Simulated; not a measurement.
# Polarisability and absorbance of two-dimensional GeS (model structure), part 2 of 2

Wanted: the polarisability per area and the absorbance of a GeS (model structure) sheet. The cell was made here by substitution or stacking, whether or not such a phase is known.

DFT, PBE, plane-wave PAW, default files, scalar-relativistic, independent-particle optical response without local fields.

So far: Starting point; Relaxation.

### Step 3. Ground state and bands

First the ground state: is it a metal or has it a gap?

This step: DFT, PBE, plane-wave PAW, default files, scalar-relativistic, ground state.

The cell differs from the one that the last finished run ended in (c 29.054 → 17.570 Å).

input.yaml

```yaml
crystal:
  lattice:
    - [4.5194531537, 0.0, 0.0]
    - [0.0, 3.641341021, 0.0]
    - [0.0, 0.0, 17.57]
  atoms:
    - { symbol: Ge, position: [0.8769517737, 0.0, 0.5731361635] }
    - { symbol: Ge, position: [0.3769517737, 0.5, 0.4268638365] }
    - { symbol: S, position: [0.0140482263, 0.0, 0.4397419103] }
    - { symbol: S, position: [0.5140482263, 0.5, 0.5602580897] }
kpoints:
  mp_grid: { grid: [6, 7, 1] }
  band_path:
    path:
      - [0.0, 0.0, 0.0]
      - [-0.5, 0.0, 0.0]
      - [-0.5, -0.5, 0.0]
      - [0.0, -0.5, 0.0]
      - [0.0, 0.0, 0.0]
      - [-0.5, -0.5, 0.0]
    npoints: 12
scf:
  occupations: { method: fermi_dirac, width: 0.05 }
  n_extra_bands: 8
hamiltonian:
  xc: pbe
  pseudopotentials: { kind: paw }
output:
  forces: true
  stress: true
  populations: true
  write_bands: true
```

On the command line:

```sh
dft run input.yaml --threads 4 --pin off --max-ram 8192MiB --backend cpu --events-out ev --progress --plain --runs-dir out
```

Numbers of over 12 decimals in the logs are rounded to 6 here.

The program printed:

```text
[...]
Crystal: 4 atoms, lattice volume = 289.147 Å³
Basis set: ecut = 420 eV, 5641 PW (Γ), exchange–correlation on 64×50×240 points (8 copies of the dense FFT grid, shifted against one another)
Bands: 28, of which v1, the nominal top of the filled ones, is band 20 counted from 1 (19 counted from 0)
Symmetry: 4 space group operations
[...]
k-points: 16 of 42 (time reversal used)
[...]
SCF iter   1: F=—  HF=-10395.036668 eV  |F-HF|=—  |Δ(HF+E_count)|=         —  Δρ=1.30e-3  dr2=7.51e-3  ethr=1.77e-3  ⟨swp⟩=7.6  Hψ=2326  notcnv=0
[...]
SCF iter   7: F=-10395.036436 eV  HF=-10395.036436 eV  |F-HF|=3.41e-9  |Δ(HF+E_count)|=   1.77e-7  Δρ=1.14e-6  dr2=3.11e-9  ethr=2.50e-10  ⟨swp⟩=11.0  Hψ=2001  notcnv=0
SCF 1 converged in 7 iterations: F = -10395.036436 eV  dr2 = 3.11e-9
[...]
NSCF: frozen V_eff on 61 k-points
SCF converged after 7 iterations
Free energy (F): -10395.036436 eV
[...]
Internal energy: -10395.036436 eV  (E = F + TS)
E sigma→0 (E₀):  -10395.036436 eV
Fermi energy:    -0.709994 eV
[...]
--- Forces (eV/Å), atoms counted from 1 ---
  atom   1  Ge     0.00268887     0.00000000    -0.00093584
  atom   2  Ge     0.00268887     0.00000000     0.00093584
  atom   3  S     -0.00269380     0.00000000     0.00040879
  atom   4  S     -0.00269380     0.00000000    -0.00040879
  max |Σ_I F_I| component: 9.87e-6 eV/Å
--- Stress (GPa, compression-positive) ---
        0.013869       0.000000       0.000000
        0.000000       0.007611       0.000000
        0.000000       0.000000      -0.001744
  P = ⅓ Tr σ = 0.0066 GPa (0.066 kbar)
--- Band table (eV; the first three rows and the last of 16) ---
  k-point 0: bands = [... 16 lower, -4.3133, -3.0116, -3.0032, -1.6040, 0.2823, 1.3782, 1.9438, 2.8592, ... 4 higher]
  k-point 1: bands = [... 16 lower, -4.5670, -3.4261, -2.7424, -1.6992, 0.4572, 1.5475, 2.1512, 2.5690, ... 4 higher]
  k-point 2: bands = [... 16 lower, -4.2752, -3.6215, -2.5559, -2.0387, 0.4427, 0.9511, 1.8620, 1.8654, ... 4 higher]
  k-point 15: bands = [... 16 lower, -4.8507, -4.8507, -2.6598, -2.6598, 1.9823, 1.9823, 2.8994, 2.8994, ... 4 higher]
--- Löwdin populations: 4 sites ---
  site symbol       q [e]
     0     Ge     13.7332
     1     Ge     13.7332
     2      S      6.1879
     3      S      6.1879
  spilling = 0.003947 (of n_electrons = 40.000000)
```

Run time: 6.1 s. Hardware: 4 threads of Arm Neoverse V2, shared host; peak memory 0.68 GiB.

Reading the cycles: dr2 is the Hartree energy of the density residual (eV), the measure of convergence; HF is the Harris–Foulkes estimate of the energy, which meets the free energy F at convergence.

This step gave:

```
free energy                  : -10395.0364 eV
Fermi energy                 : -0.7100 eV
gap by band count            : 1.804 eV
electrons                    : 40
symmetry operations          : 4
gap on the path              : 1.782 eV
least direct gap on the path : 1.886 eV
```

There is a gap, 1.78 eV on the path, so no carriers' term is needed.

Electronic bands along the path, in eV, zero at the Fermi level; v1 is the highest filled band, c1 the lowest empty one:

```tsv
point	v4	v3	v2	v1	c1	c2	c3	c4
Γ	-3.60	-2.30	-2.29	-0.89	0.99	2.09	2.65	3.57
halfway	-3.36	-2.38	-1.58	-1.34	1.60	1.68	2.26	3.09
X	-2.79	-2.79	-1.28	-1.28	1.53	1.53	2.93	2.93
halfway	-3.24	-3.24	-1.70	-1.70	2.45	2.45	3.31	3.31
S	-4.41	-4.41	-1.94	-1.94	2.67	2.67	3.69	3.69
halfway	-3.68	-3.68	-1.88	-1.88	1.79	1.79	3.18	3.18
Y	-3.01	-3.01	-1.89	-1.89	1.07	1.07	2.09	2.09
halfway	-3.68	-2.89	-1.88	-1.22	1.38	1.52	2.82	2.83
Γ	-3.60	-2.30	-2.29	-0.89	0.99	2.09	2.65	3.57
halfway	-3.50	-2.74	-1.92	-1.38	1.71	2.20	2.28	3.60
S	-4.41	-4.41	-1.94	-1.94	2.67	2.67	3.69	3.69
```

### Step 4. Spectrum

The spectrum is a sum over vertical transitions between filled and empty bands at the fixed density, so many empty bands are needed.

This step: DFT, PBE, plane-wave PAW, default files, scalar-relativistic, independent-particle optical response without local fields.

input.yaml, the sections that differ from step 3:

```yaml
kpoints:
  mp_grid: { grid: [6, 7, 1] }
scf:
  occupations: { method: fixed }
output:
  optics:
    e_range: [0, 12]
    de: 0.05
    sigma: 0.1
    nscf_kmesh: { grid: [10, 14, 1] }
    bands: { spectra_wanted_up_to: 12 }
# crystal, hamiltonian: as in step 3
```

The program printed:

```text
[...]
Crystal: 4 atoms, lattice volume = 289.147 Å³
Basis set: ecut = 420 eV, 5641 PW (Γ)
Bands: 24, of which v1, the nominal top of the filled ones, is band 20 counted from 1 (19 counted from 0)
Symmetry: 4 space group operations
[...]
k-points: 16 of 42 (time reversal used)
[...]
SCF iter   1: F=—  HF=-10395.036348 eV  |F-HF|=—  |Δ(HF+E_count)|=         —  Δρ=1.28e-3  dr2=7.17e-3  ethr=1.77e-3  ⟨swp⟩=5.1  Hψ=1496  notcnv=0  defer=30
[...]
SCF iter   9: F=-10395.036403 eV  HF=-10395.036403 eV  |F-HF|=3.64e-12  |Δ(HF+E_count)|=  1.53e-10  Δρ=5.24e-8  dr2=5.56e-12  ethr=1.00e-12  ⟨swp⟩=5.4  Hψ=1745  notcnv=0
SCF 1 converged in 9 iterations: F = -10395.036403 eV  dr2 = 5.56e-12
[...]
output.optics: what the bands over the 63 summed would add to eps1, eps2 and the energy-loss function is held between a lower and an upper bound (8 Lanczos steps). eps1, eps2 and their loss function (loss_summed_bands) are given on every row as the summed bands alone make them. Along an axis, on a row where the two bounds hold the loss function to about 1 % of the greater of itself and 0.5 % of |1/eps|, its cell (loss_completed) is given, with the completed eps1 and eps2 that it is formed of (a cell that is left empty reads nan in the table and null in the record). The two bounds hold it so along every axis on all 241 rows up to 12.000 eV. [rest of the remark cut]
SCF converged after 9 iterations
Free energy (F): -10395.036403 eV
[...]
Internal energy: -10395.036403 eV  (E = F + TS)
E sigma→0 (E₀):  -10395.036403 eV
Fermi energy:    -1.603981 eV
[...]
--- Band table (eV; the first three rows and the last of 16) ---
  k-point 0: bands = [... 16 lower, -4.3133, -3.0116, -3.0032, -1.6040, 0.2825, 1.3782, 1.9439, 2.8592]
  k-point 1: bands = [... 16 lower, -4.5670, -3.4260, -2.7423, -1.6992, 0.4573, 1.5475, 2.1512, 2.5693]
  k-point 2: bands = [... 16 lower, -4.2752, -3.6215, -2.5559, -2.0386, 0.4428, 0.9512, 1.8620, 1.8654]
  k-point 15: bands = [... 16 lower, -4.8507, -4.8507, -2.6598, -2.6598, 1.9823, 1.9823, 2.8995, 2.8995]
```

The job ended after 50 s (4 threads; peak memory 1.5 GiB; 3.3 min of CPU time).

Numbers from this step:

- static polarisability along x: 4.438 Å
- onset (0.5 % absorbance, or the direct gap if higher): 1.887 eV
- strongest absorbance peak: 4.371 eV
- peak absorbance: 19.14 %
- least direct gap on the mesh: 1.887 eV
- bands summed: 63
- spectra valid up to: 17.00 eV
- program's estimate of the k-sum error in Im epsilon: 0.04 %
- electrons in the f-sum: 18.43

The absorbance of the free sheet has structure finer than the step of the table below, so its rows give means over 0.25 eV, whole bins alone (the curve runs from 0 to 12 eV). Peaks (eV: height): E ∥ x 2.900: 12.3, 4.350: 19.0, 5.050: 16.3, 9.150: 8.47; E ∥ y 3.950: 20.1, 4.950: 20.3, 5.700: 18.8, 9.450: 7.21.

The absorbance of the free sheet by photon energy; means over each step:

```tsv
photon energy (eV)	E ∥ x (%)	E ∥ y (%)
1.50	5.1e-5	0
1.75	0.227	9.9e-4
2.00	2.00	0.0307
2.25	4.73	0.273
2.50	4.96	0.879
2.75	7.72	6.05
3.00	11.2	11.3
3.25	10.0	12.1
3.50	11.0	13.0
3.75	13.3	14.7
4.00	15.4	19.2
4.25	16.4	18.3
4.50	17.0	19.3
4.75	14.0	19.0
5.00	15.7	19.5
5.25	14.4	14.2
5.50	13.9	13.6
5.75	12.3	16.9
6.00	10.4	11.9
6.25	9.82	9.19
6.50	9.03	8.28
6.75	8.96	7.69
7.00	9.61	7.51
7.25	9.85	8.37
7.50	7.64	7.26
7.75	7.12	6.94
8.00	6.02	6.60
8.25	3.92	5.51
8.50	4.18	5.07
8.75	7.02	6.62
9.00	7.82	6.13
9.25	8.02	5.69
9.50	7.24	6.80
9.75	5.72	5.98
10.00	6.39	6.08
10.25	7.29	5.62
10.50	7.38	5.45
10.75	6.30	4.82
11.00	6.40	4.68
11.25	5.86	3.91
11.50	5.89	3.72
11.75	5.55	3.53
```

The Im polarisability per area has structure finer than the step of the table below, so its rows give means over 0.25 eV, whole bins alone (the curve runs from 0 to 12 eV). Peaks (eV: height): E ∥ x 2.900: 7.64, 3.900: 7.90, 4.350: 8.61; E ∥ y 2.900: 7.50, 3.950: 10.2, 5.700: 6.46.

The Im polarisability per area by photon energy; means over each step:

```tsv
photon energy (eV)	E ∥ x (Å)	E ∥ y (Å)
1.50	4.9e-5	0
1.75	0.194	8.4e-4
2.00	1.59	0.0235
2.25	3.47	0.189
2.50	3.30	0.555
2.75	4.81	3.75
3.00	6.68	6.73
3.25	5.41	6.69
3.50	5.58	6.76
3.75	6.48	7.32
4.00	7.24	9.51
4.25	7.31	8.42
4.50	7.28	8.47
4.75	5.41	7.87
5.00	5.90	7.74
5.25	5.08	5.03
5.50	4.65	4.52
5.75	3.86	5.65
6.00	3.07	3.59
6.25	2.75	2.56
6.50	2.41	2.19
6.75	2.30	1.95
7.00	2.39	1.83
7.25	2.38	1.99
7.50	1.74	1.65
7.75	1.56	1.52
8.00	1.26	1.39
8.25	0.780	1.12
8.50	0.806	0.987
8.75	1.36	1.27
9.00	1.49	1.14
9.25	1.49	1.03
9.50	1.29	1.21
9.75	0.979	1.03
10.00	1.07	1.02
10.25	1.21	0.914
10.50	1.20	0.864
10.75	0.986	0.742
11.00	0.978	0.702
11.25	0.871	0.570
11.50	0.856	0.528
11.75	0.788	0.491
```

Table of Re polarisability per area by photon energy:

```tsv
photon energy (eV)	E ∥ x (Å)	E ∥ y (Å)
0.0	4.44	4.27
0.5	4.53	4.34
1.0	4.84	4.56
1.5	5.58	4.99
2.0	7.33	5.90
2.5	6.04	8.05
3.0	3.93	6.51
3.5	4.26	4.97
4.0	1.72	2.68
4.5	-0.982	0.0575
5.0	-0.582	-2.44
5.5	-1.72	-1.43
6.0	-2.12	-3.57
6.5	-1.73	-2.50
7.0	-1.25	-1.78
7.5	-1.83	-1.86
8.0	-1.73	-1.70
8.5	-0.773	-1.21
9.0	-0.883	-1.39
9.5	-1.20	-1.21
10.0	-0.818	-1.22
10.5	-1.08	-1.22
11.0	-1.10	-1.17
11.5	-1.04	-1.03
12.0	-1.19	-0.974
```

### Step 5. Static response with local fields

A static field by perturbation theory: the induced potential is included, and the Born charges come with it.

This step: DFT, PBE, plane-wave PAW, default files, scalar-relativistic, static field response by perturbation theory with local fields.

input.yaml, the sections that differ from step 4:

```yaml
crystal:
  lattice:
    - [4.5194531537, 0.0, 0.0]
    - [0.0, 3.641341021, 0.0]
    - [0.0, 0.0, 17.57]
  atoms:
    - { symbol: Ge, position: [0.8769517737, 0.0, 0.5731361635] }
    - { symbol: Ge, position: [0.3769517737, 0.5, 0.4268638365] }
    - { symbol: S, position: [0.0140482263, 0.0, 0.4397419103] }
    - { symbol: S, position: [0.5140482263, 0.5, 0.5602580897] }
  periodic: [true, true, false]
dielectric: {}
# kpoints, scf, hamiltonian: as in step 4
# output: removed
```

The program printed:

```text
[...]
Warning: crystal.symmetry: narrowed to the stabiliser of the run's FFT grids — unitary ops 4 → 2. A dielectric: run reduces its k-points by its symmetry operations and, unless it solves one direction alone, fills in the field directions that it does not solve by them, which is exact only for operations that map its FFT grids onto themselves: under any other, a row that it fills in would bear another direction's share of the grids' error, or an atom's Born charges a like atom's. Excluded: 2 operations. The run can therefore solve more perturbations, solve them on more k-points, or both, and cost more. [rest of the remark cut]
[...]
Crystal: 4 atoms, lattice volume = 476.262 Å³
Basis set: ecut = 420 eV, 9331 PW (Γ), exchange–correlation on 64×50×400 points (8 copies of the dense FFT grid, shifted against one another)
Bands: 24, of which v1, the nominal top of the filled ones, is band 20 counted from 1 (19 counted from 0)
Symmetry: 4 space group operations
k-points: 22 of 42 (irreducible under 1 space group operation, time reversal used)
[...]
SCF iter   1: F=—  HF=-10395.036860 eV  |F-HF|=—  |Δ(HF+E_count)|=         —  Δρ=1.01e-3  dr2=7.32e-3  ethr=1.77e-3  ⟨swp⟩=6.5  Hψ=2328  notcnv=0  defer=41
[...]
SCF iter   9: F=-10395.036434 eV  HF=-10395.036434 eV  |F-HF|=5.02e-10  |Δ(HF+E_count)|=   2.45e-9  Δρ=6.00e-8  dr2=2.20e-11  ethr=1.00e-12  ⟨swp⟩=9.7  Hψ=2294  notcnv=0
SCF 1 converged in 9 iterations: F = -10395.036434 eV  dr2 = 2.20e-11
[...]
DFPT response loops at Γ: preconditioner auto → none (the input reference at scf.mixing.eps_inf says where Resta's filter doesn't serve); β = 0.50; Broyden in place of MSR1
── the response to a field inside a basis, on 8×10×1 k-points: an SCF that follows is theirs, and a resumed run solves both again ──
Bands: 21, of which v1, the nominal top of the filled ones, is band 20 counted from 1 (19 counted from 0)
k-points: 20 of 80 (irreducible under 2 space group operations, time reversal used)
[...]
Eigensolver: Dense (20 Hₖ)
SCF iter   1: F=—  HF=-10395.028265 eV  |F-HF|=—  |Δ(HF+E_count)|=         —  Δρ=5.00e-5  dr2=3.16e-6  ethr=1.00e-1
[...]
SCF iter   4: F=-10395.028270 eV  HF=-10395.028270 eV  |F-HF|=7.93e-9  |Δ(HF+E_count)|=   4.01e-8  Δρ=8.87e-7  dr2=5.15e-9  ethr=1.27e-10
SCF 1 converged in 4 iterations: F = -10395.028270 eV  dr2 = 5.15e-9
[...]
SCF converged after 9 iterations
Free energy (F): -10395.036434 eV
[...]
Internal energy: -10395.036434 eV  (E = F + TS)
E sigma→0 (E₀):  -10395.036434 eV
Fermi energy:    -5.117989 eV
[...]
--- Band table (eV; the first three rows and the last of 22) ---
  k-point 0: bands = [... 16 lower, -7.8273, -6.5256, -6.5172, -5.1180, -3.2317, -2.1358, -1.5700, -0.6548]
  k-point 1: bands = [... 16 lower, -8.0810, -6.9400, -6.2563, -5.2132, -3.0569, -1.9665, -1.3628, -0.9436]
  k-point 2: bands = [... 16 lower, -7.7892, -7.1355, -6.0699, -5.5526, -3.0713, -2.5629, -1.6520, -1.6486]
  k-point 21: bands = [... 16 lower, -8.3647, -8.3647, -6.1738, -6.1738, -1.5317, -1.5317, -0.6145, -0.6145]
--- Dielectric response (ions clamped): 3 representative field directions + reference, inside a basis on a mesh of 80 k-points (Σ response iterations 18) ---
  ε∞ (high-frequency dielectric tensor):
        2.701154     0.000000     0.000000
        0.000000     2.712227     0.000000
        0.000000     0.000000     1.167141
  α∞ (the layer's polarisability for a field applied outside it; Å, Gaussian; ε∞ is over the cell's 28.940 Å):
        3.917711     0.000000     0.000000
        0.000000     3.943213     0.000000
        0.000000     0.000000     0.384921
  Born effective charges Z* (e; rows j = field, columns β = displacement):
    site 0:
         2.36815    0.00000   -0.79287
         0.00000    2.78068   -0.00000
         0.02538   -0.00000    0.24081
    site 1:
         2.36815    0.00000    0.79287
         0.00000    2.78068    0.00000
        -0.02538    0.00000    0.24081
    site 2:
        -2.36815   -0.00000    1.24593
        -0.00000   -2.78068    0.00000
         0.08888   -0.00000   -0.24081
    site 3:
        -2.36815   -0.00000   -1.24593
        -0.00000   -2.78068    0.00000
        -0.08888    0.00000   -0.24081
  Z* charge neutrality: 4.513e-3 e pre-enforcement
  solved inside a basis spanned on kpoints, on 8×10×1 k-points, its susceptibility summed on 10×12×2: ε∞ is read to err by 7.7e-3, Z* by 1.9e-2 e (field_mesh: kpoints solves on kpoints); Z* is corrected for what the basis lacks
```

It took 56 s on 4 threads; peak memory 1.8 GiB.

Read-outs, printed or worked out from the files:

| Property | Result |
| --- | --- |
| static polarisability along x | 3.918 Å |

Polarisability per area with local fields (Å):

```
3.92 0.00 0.00
0.00 3.94 0.00
0.00 0.00 0.38
```

Diagonal elements. Born, by row:

```tsv
atom	Z*xx (e)	Z*yy (e)	Z*zz (e)
Ge1	2.368	2.781	0.241
Ge2	2.368	2.781	0.241
S3	-2.368	-2.781	-0.241
S4	-2.368	-2.781	-0.241
```

The principal values of the polarisability per area with local fields are 0.38, 3.92 and 3.94 Å.

### Step 6. Summary of results

| Property | Result |
| --- | --- |
| gap on the path | 1.78 eV |
| least direct gap on the path | 1.89 eV |
| static polarisability along x | 4.44 Å |
| onset (0.5 % absorbance, or the direct gap if higher) | 1.89 eV |
| strongest absorbance peak | 4.37 eV |
| peak absorbance | 19.1 % |
| static polarisability along x (static response with local fields) | 3.92 Å |

In words: At this level (PBE, independent particles) the GeS sheet has a static in-plane polarisability of 4.44 Å (3.92 Å with local fields) and absorbs 5.2 % of green light at normal incidence (E ∥ x). The gap is indirect (1.78 eV), so absorption without phonons can begin only at the direct gap of 1.89 eV. Lines 0.1 eV wide carry a tail of absorption under the direct gap, past the threshold already at 1.83 eV. In the base run the highest peak of the absorbance is 19.1 % of normally incident light, at 4.37 eV (E ∥ x, up to 12 eV). With local fields and the functional's kernel the static response is 3.92 against 4.44 for independent particles (-12 %). In the base spectrum excitons and phonon-assisted transitions are missing, and so are local fields; PBE gaps are as a rule too small, which pulls the onset down and the polarisability up. In the base run ε includes the program's bounded estimate of what the bands above those summed add. In the base run the cell is 17.6 Å high, and the in-plane polarisability is (ε − 1) times that height over 4π; a run in another cell uses its own height.

[Logs are printed without paths, hosts, clocks, repeated set-up lines and the standing remarks that a program may print on its own settings, such as how far it seeks lower states.]

[Hosts, paths, dates, database ids (printed as entryN), source tags and the programs' standing remarks are cut or masked in the printed files.]
